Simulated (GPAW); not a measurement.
# A resonance of the O K edge of HfO2 (Fm-3m) against bond length

The cell was scaled uniformly, with the atoms at fixed fractional places, and the O K spectrum of atom 2 (4 Hf at 2.21 Å (tetrahedral, site symmetry -43m) at V × 1) was computed each time (GPAW, RPBE, full core hole (charged cell), 18-atom cell with 6.3 Å between holes, 4×5×5 k points, dipole transitions, Gaussian full width 0.9 eV up to 4 eV, rising linearly to 3.5 eV at 25 eV, without spin-orbit coupling). One of the maxima over 12 eV that can be followed through the series is drawn at random; its energy counts from each run's own zero, the lowest empty level, and is refined by a parabola through three grid points.

| volume | nearest distance R (Å) | maximum (eV) |
| --- | --- | --- |
| V × 0.94 | 2.170 | 13.30 |
| V × 0.97 | 2.192 | ? |
| V × 1 | 2.215 | 12.76 |
| V × 1.03 | 2.237 | 12.51 |
| V × 1.06 | 2.258 | 12.27 |

**Question.** A scattering resonance should follow E = a + b/R². Fit this to the given rows and predict the maximum at V × 0.97.

With x = 1/R²: 0.21236, 0.20382, 0.19983 and 0.19613 Å⁻², mean 0.20303; the mean of E is 12.710 eV. Σ(x − x̄)(E − Ē) = 0.00922 and Σ(x − x̄)² = 0.0001455, so b = 63.4 eV Å² and a = 12.710 − 63.4 × 0.20303 = -0.15 eV. The line passes the given rows within 0.00 eV. At R = 2.192 Å, x = 0.20812 and E = 13.03 eV. The run gives 13.03 eV: the interpolation misses by +0.00 eV, against a total move of 1.03 eV over the series. The offset a shouldn't be read as the rule's energy origin: the zero itself moves with volume. Over so small a range of R any smooth trend fits this form. The holes are only 6.3 Å apart, so the shape is probably not converged with cell size; no larger cell was run here. The mesh is coarse (0.27 Å⁻¹ between points), so small maxima may be mesh ripples.

Wall times in the study that this comes from, which may hold more runs than are used here (GPAW, RPBE, HfO2, cutoff 500 eV), all on 4 MPI ranks of Intel Xeon Platinum 8375C at 2.90GHz (Ice Lake), shared host:

| run | atoms | k-mesh | spectrum's k-mesh | empty bands | core hole | wall time |
| --- | --- | --- | --- | --- | --- | --- |
| SCF | 3 | 8×8×8 | – | – | – | 5.5 s |
| core-level spectrum | 18 | 3×4×4 | 4×5×5 | 152 | FCH | 4.1 min |
| core-level spectrum | 18 | 3×4×4 | 4×5×5 | 145 | FCH | 4.3 min |
| core-level spectrum | 18 | 3×4×4 | 4×5×5 | 149 | FCH | 3.1 min |
| core-level spectrum | 18 | 3×4×4 | 4×5×5 | 156 | FCH | 4.2 min |
| core-level spectrum | 18 | 3×4×4 | 4×5×5 | 159 | FCH | 6.1 min |

[Hosts, paths, dates, database ids (printed as entryN), source tags and the programs' standing remarks are cut or masked in the printed files.]

[Lists of maxima count a maximum above −3 eV only where it reaches 4 % of the highest in the window and stands out from its surroundings by 2 % of it (1.5 % where it reaches 55 %); shoulders and weaker maxima are passed over, and of the rest the first, up to two pre-edge ones and the few strongest are named.]
